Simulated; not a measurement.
# The substitutional impurity Be_Si in SiO2 (P3_121) at charge −2, part 2 of 2

How does the lattice of SiO2 (P3_121) respond to Be_Si at charge −2, and which states lie at the filling edge? The model is a cell of 72 host atoms with 1 Si taken out and 1 Be put in.

Plane-wave PAW DFT, r2SCAN; relaxation and single points of a defect supercell at fixed charge in a uniform background.

So far: Set-up; Relaxing the atoms, r2SCAN.

**3. Single point on the relaxed structure**

Level of this step: plane-wave PAW DFT, r2SCAN; single point of a charged defect supercell on the structure relaxed with r2SCAN; PAW set soft_1.

The relaxed structure is kept and the sampling changed to a 2×2×2 shifted mesh. This run also reports how far each state near the gap is spread.

The sampling is now a 2×2×2 shifted mesh.

Input file qm2.point/input.yaml:

```yaml
crystal:
  checkpoint: "../qm2.relax.run"
  host: checkpoint
total_charge: -2
basis:
  ecutwfc: 500
  xc_grid: 2
hamiltonian:
  xc: r2scan
  pseudopotentials: { kind: paw, paw: { folder: soft_1 } }
kpoints:
  mp_grid: { grid: [2, 2, 2], shift: [0.5, 0.5, 0.5] }
scf:
  occupations: { method: fermi_dirac, width: 0.01 }
  max_iter: 100
output:
  forces: true
  eigenvalues: true
  charged_corrections:
    epsilon: [2.49, 2.49, 2.52]
    static_epsilon: [4.64, 4.64, 4.86]
    defect_position: [0.265514, 0.265514, 0.5]
  eigenstates: { localisation: true }
  populations: true
  band_densities: [{ bands: [v1, v1] }, { bands: [c1, c1] }]
  write_density: true
  write_potential: true
  volumetric_format: npy
  elf: true
checkpoint:
  read: "../qm2.relax.run"
  write: "../qm2.point.run"
  compress: false
  write_wavefunctions: false
  write_every: 100000
```

On the command line:

```sh
> dft run input.yaml --threads 4 --pin off --max-ram 15073MiB --backend cpu --events-out ev --progress --plain --runs-dir out
```

Numbers of over 12 decimals in the logs are rounded to 6 here.

The program printed:

```text
[...]
crystal.checkpoint: the structure is that of <dir>, a `relax` run, at its step 8: its result, under r2scan at a charge of -2 e; 72 atoms read, 0 with a starting moment; crystal.structure_sha256 for this input is
[...]
Crystal: 72 atoms, lattice volume = 908.797 Å³
Basis set: ecut = 500 eV, 23025 PW (Γ), exchange–correlation on 144×144×160 points (8 copies of the dense FFT grid, shifted against one another)
Bands: 264, of which v1, the nominal top of the filled ones, is band 192 counted from 1 (191 counted from 0)
Symmetry: 1 space group operations
[...]
k-points: 4 of 8 (time reversal used)
[...]
Stability of the state it starts from, as read at its close in the unpolarized treatment: not read negative (Ritz values of 1 − χ₀K, real part plus size of imaginary part, from 0.93 to 0.96, by its mixing steps under no symmetry)
[...]
SCF iter   4: F=-42163.770118 eV  HF=-42163.770118 eV  |F-HF|=7.77e-9  |Δ(HF+E_count)|=   1.04e-7  Δρ=1.94e-6  dr2=3.25e-8  dr2_τ=1.43e-9  ethr=2.60e-11  ⟨swp⟩=11.8  Hψ=8533  notcnv=0
SCF 1 converged in 4 iterations: F = -42163.770118 eV  dr2 = 3.25e-8
[...]
SCF converged after 4 iterations
Free energy (F): -42163.770118 eV
[...]
Internal energy: -42163.770118 eV  (E = F + TS)
E sigma→0 (E₀):  -42163.770118 eV
Fermi energy:    6.173298 eV
[...]
--- Forces (eV/Å), atoms counted from 1 ---
  atom   1  Si     0.00060860     0.00082659     0.00044345
  atom   2  Si    -0.00788035    -0.00490563     0.00289650
  [... 1 atom left out ...]
  atom   4  O      0.00541799    -0.00528596    -0.00462237
  [... 4 atoms left out ...]
  atom   9  O      0.00279123     0.00201803    -0.00022035
  atom  10  Be     0.00552325     0.01095085     0.00093372
  [... 1 atom left out ...]
  atom  12  Si     0.00173977    -0.00974721    -0.00250331
  [... 1 atom left out ...]
  atom  14  O     -0.00057445     0.00227260    -0.00067409
  [... 1 atom left out ...]
  atom  16  O     -0.00671631     0.00132504     0.00409662
  [... 13 atoms left out ...]
  atom  30  Si    -0.00188590    -0.00484686    -0.00024790
  [... 7 atoms left out ...]
  atom  38  Si    -0.00423058    -0.00407807     0.00045817
  [... 6 atoms left out ...]
  atom  45  O     -0.00281662     0.00176604     0.00080984
  [... 27 atoms left out ...]
  max |Σ_I F_I| component: 1.56e-3 eV/Å
[...]
F Makov-Payne    = n/a  (the rows are of the electrons' constant alone; dft place-levels tells what screens the charge)
[...]
--- Band table (eV) ---
[...]
[... further k-points left out ...]
--- Löwdin populations: 72 sites ---
  site symbol       q [e]
     0     Si      2.2096
     1     Si      2.2673
  [... 1 atom left out ...]
     3      O      6.9890
  [... 4 atoms left out ...]
     8      O      6.9904
     9     Be      0.3898
  [... 1 atom left out ...]
    11     Si      2.2673
  [... 1 atom left out ...]
    13      O      6.9903
  [... 1 atom left out ...]
    15      O      6.9889
  [... 13 atoms left out ...]
    29     Si      2.2678
  [... 7 atoms left out ...]
    37     Si      2.2678
  [... 6 atoms left out ...]
    44      O      6.8018
  [... 27 atoms left out ...]
  spilling = 0.013845 (of n_electrons = 384.000000)
--- Band densities, each state counted as filled ---
  window                                       electrons  max residual (eV)  cut levels
  bands: [v1, v1]                               2.000000             3.0e-9           0
  bands: [c1, c1]                               2.000000             7.7e-5           0
```

Run time: 1.8 min. Hardware: 4 threads of Arm Neoverse V1, shared host; peak memory 5.4 GiB.

In the SCF lines HF is the Harris–Foulkes energy and dr2 the Hartree energy of the density residual, in eV; the loop may stop once dr2 is under the threshold and the program's other checks hold. Hψ counts applications of the Hamiltonian.

Under r2SCAN at a 2×2×2 shifted mesh the largest force component on this structure is 0.01 eV/Å.

From eigenstates.tsv, first k-point; energies on the run's zero. The participation number counts the atoms that a state is spread over, of 72; bands count from 0.

```csv
spin,band,energy (eV),occupation,participation,largest share on,share
both,186,2.590,2.00,6.7,O16,0.20
both,187,2.699,2.00,5.6,O9,0.28
both,188,3.029,2.00,6.1,O14,0.22
both,189,3.270,2.00,5.5,O14,0.26
both,190,3.319,2.00,5.8,O9,0.22
both,191,3.531,2.00,5.1,O16,0.28
both,192,9.224,0.00,61.1,O61,0.03
both,193,9.924,0.00,52.0,O54,0.04
both,194,9.978,0.00,48.2,O18,0.04
both,195,10.190,0.00,53.7,O67,0.04
both,196,10.689,0.00,53.3,O27,0.04
```

Under r2SCAN at the first k-point of a 2×2×2 shifted mesh, the highest filled state is spread over 5 of 72 atoms, and the lowest empty one, 5.69 eV above it, is spread over 61 of 72 atoms.

Valence electrons by atom (Löwdin), nearest atoms first, with the excess over far atoms of the same element, which can also hold differences between inequivalent host sites (the log counts sites from 0):

```csv
atom,distance from the centre (Å),electrons,excess
Be10,0.07,0.390,-
O4,1.59,6.989,0.188
O16,1.60,6.989,0.187
O9,1.66,6.990,0.189
O14,1.66,6.990,0.189
Si2,2.92,2.267,0.055
Si12,2.93,2.267,0.055
Si38,2.98,2.268,0.055
```

Smooth density of the highest filled band in the ac plane at fractional y = 0.266, through the centre, with atoms of Si and O and Be within 0.45 Å of it.

Ten steps, logarithmic in the rise over the least value, from '_' (0.00 Å⁻³) to '@' (0.43 Å⁻³), each cell a mean:
```
________________________________________________________
________________________________________________________
________________________________________________________
________________________________________________________
________________________________________________________
________________________________________________________
______________......____________________________________
____________..::--::..__________________________________
____________..--==--::__________________________________
______________::--::..__________________________________
________________..____..::::..__________________________
____________________..++##**==::________________________
____________________..##@@%%++::__________________..--..
______..--++==::__..==++**++--..____..____________..::..
____::++%%@@%%==....--==--..____________..______________
__..--**%%@@##==..__..::--::__________....______________
____::==++++==::______....______________________________
______..::::....________________________________________
________________________________________________________
________________________________________________________
________________________________________________________
________________________________________________________
________________________________________________________
________________________________________________________
```
Columns run along a (9.8 Å), rows up along c (10.8 Å). Atoms in or near the plane, at fractional coordinates: Si at (0.26, 0.00), Si at (0.01, 0.34), O at (0.44, 0.45), Be at (0.27, 0.50), Si at (0.00, 0.83), O at (0.43, 0.94), Si at (0.76, 0.00), Si at (0.50, 0.34), O at (0.93, 0.44), Si at (0.77, 0.50), Si at (0.50, 0.83), O at (0.93, 0.94).

Smooth density of the lowest empty band in the ac plane at fractional y = 0.266, through the centre, with atoms of Si and O and Be within 0.45 Å of it.

Ten steps, logarithmic in the rise over the least value, from '_' (0.01 × 1e-2 Å⁻³) to '@' (2.66 × 1e-2 Å⁻³), each cell a mean:
```
::====::::::--====..**%%##==::====--------====..**%%##--
--==::--**++::====::##@@%%++--==----++==::====::##@@%%==
====--==##**::--==::--++++::==++--==##**::--==::==**++::
======::--::..--====----==========::::::::==++==========
----====--::--======++++++++----====----==++++++++****++
..::--====----======++++++==::::--====++++++++****++++==
....::--------------====--::....::--==++++++++++++++==::
....::::--::::..::::------::....::==============++====::
::::::::::....____..::::::::::----======------========--
------::::..______....::::::----==========--==========--
::--::::::..______..........::--====++++======++==--::::
..::::::....________....::....::--====++==------::::::__
__::::....________..::++**++__..::::::------::__==####--
..--::....::..______::++##**........--==..::--__++%%%%==
::--::..====::__......::--..__::::::****--..::....====..
----::..----....::::------::::----..--==....----::::::--
--::--::......::----====++==--------::..::--============
..::::----------==========--::::::----==============--::
....::--================--::....::--================--..
..::--==================--::..::--====++============--::
======++++====----================++++++========++++====
++++++++++++======++++++++++++++++++++++++====++++++++++
++++++++****++==++++++======++++********++++++**++======
==++++++++++++======--::..::==++++++****++======--::..::
```
Columns run along a (9.8 Å), rows up along c (10.8 Å). Atoms in or near the plane, at fractional coordinates: Si at (0.26, 0.00), Si at (0.01, 0.34), O at (0.44, 0.45), Be at (0.27, 0.50), Si at (0.00, 0.83), O at (0.43, 0.94), Si at (0.76, 0.00), Si at (0.50, 0.34), O at (0.93, 0.44), Si at (0.77, 0.50), Si at (0.50, 0.83), O at (0.93, 0.94).

ELF in the ac plane at fractional y = 0.266, through the centre, with atoms of Si and O and Be within 0.45 Å of it. It is the smooth field of the valence electrons, not physical close to the nuclei.

Ten even steps from '0' (0.00) to '9' (0.84), each cell a mean:
```
5125774238989951257742389899
5258998438977952589984389789
4379998415899942799984168999
2258997301466311478873025663
3223443100011233223431000111
7752000000002578620000000024
7863000110002588741000000025
6641002442001467520001100014
2210013554100122100012320001
0000013553000000000013321000
1000001221135420001112212343
4000000003899962001112237898
6113564107988972135642279889
7247899516987973378995289779
5269999612799842699996148999
2148999610355221589995113553
3324666300011233235663000012
8852111000002577520000000025
8863000000002588630000000026
7752000110001577520001100025
3310001232000133100012320002
0000011333100000000113431000
0000111221223200001112211221
3001221324788730012113237887
```
Columns run along a (9.8 Å), rows up along c (10.8 Å). Atoms in or near the plane, at fractional coordinates: Si at (0.26, 0.00), Si at (0.01, 0.34), O at (0.44, 0.45), Be at (0.27, 0.50), Si at (0.00, 0.83), O at (0.43, 0.94), Si at (0.76, 0.00), Si at (0.50, 0.34), O at (0.93, 0.44), Si at (0.77, 0.50), Si at (0.50, 0.83), O at (0.93, 0.94).

From the caveats of place-levels on the r2SCAN run of this state at a 2×2×2 shifted mesh, each cut to its opening words:

- charge −2: it parts from the run at its places by a charge that spreads by about 2.3 Å along one vector (1.9 Å or more is wide), by its potential at epsilon [2.49, 2.49, [...]
- charge −2: its alignment with the host at atomic sites is doubtful: the mean over the far sites moves by -0.0966 eV from their farther parts to their nearer, more than [...]
- charge −2: its displacements don't fall off away from the defect: farther atoms stand 0.038 Å off the host's places

**4. What came out**

```yaml
charge: −2
total_moment: none, the run has no spin polarisation
energy_gained_in_the_first_finished_relaxation_of_this_state_as_set_up: 4.86 eV, from the randomly displaced start
largest_displacement_from_the_ideal_sites: 0.15 Å
neighbours_of_be10: O 1.62, O 1.62, O 1.63, O 1.63, Si 2.96, Si 2.96, Si 2.96, Si 2.96 Å
move_of_be10_off_its_site: 0.07 Å
highest_filled_state_at_the_first_k_point: spread over 5 of 72 atoms
lowest_empty_state_at_the_first_k_point: 5.69 eV above it, spread over 61 of 72 atoms
```

In words: At charge −2 the cell relaxes by 4.86 eV from its start (a figure that depends in part on that start) in its first finished relaxation; after the last one (r2SCAN) atoms stand up to 0.15 Å from the ideal sites; at the first k-point the highest filled state is spread over 5 of 72 atoms and the lowest empty one lies 5.69 eV above it. place-levels (r2SCAN) holds charge −2 at 0 μB, and puts (−1/−2) at 2.65 eV above the valence top, with a gap of 6.60 eV. The energy fell by 4.855 eV from the randomly displaced start; against the sites as typed, O14 ends farthest off, by 0.15 Å, once the mean shift is taken out. Against a neutral run at the same places, place-levels reads the difference in charge as wide (2.29 Å where it is widest against the cell, wide from 1.88 Å); the carrier so read can be that of either run. Limits: r2SCAN makes the gap too small and tends to spread out bound carriers.

[Logs are printed without paths, hosts, clocks, repeated set-up lines and the standing remarks that a program may print on its own settings, such as how far it seeks lower states.]

[Hosts, paths, dates, database ids (printed as entryN), source tags and the programs' standing remarks are cut or masked in the printed files.]

[A defect's name tells the site on which it was built; relaxed atoms can leave that site.]

[For some hosts the program warned that the k-mesh of the response run may be too coarse for force constants and the static dielectric constant; such warnings are not shown here.]
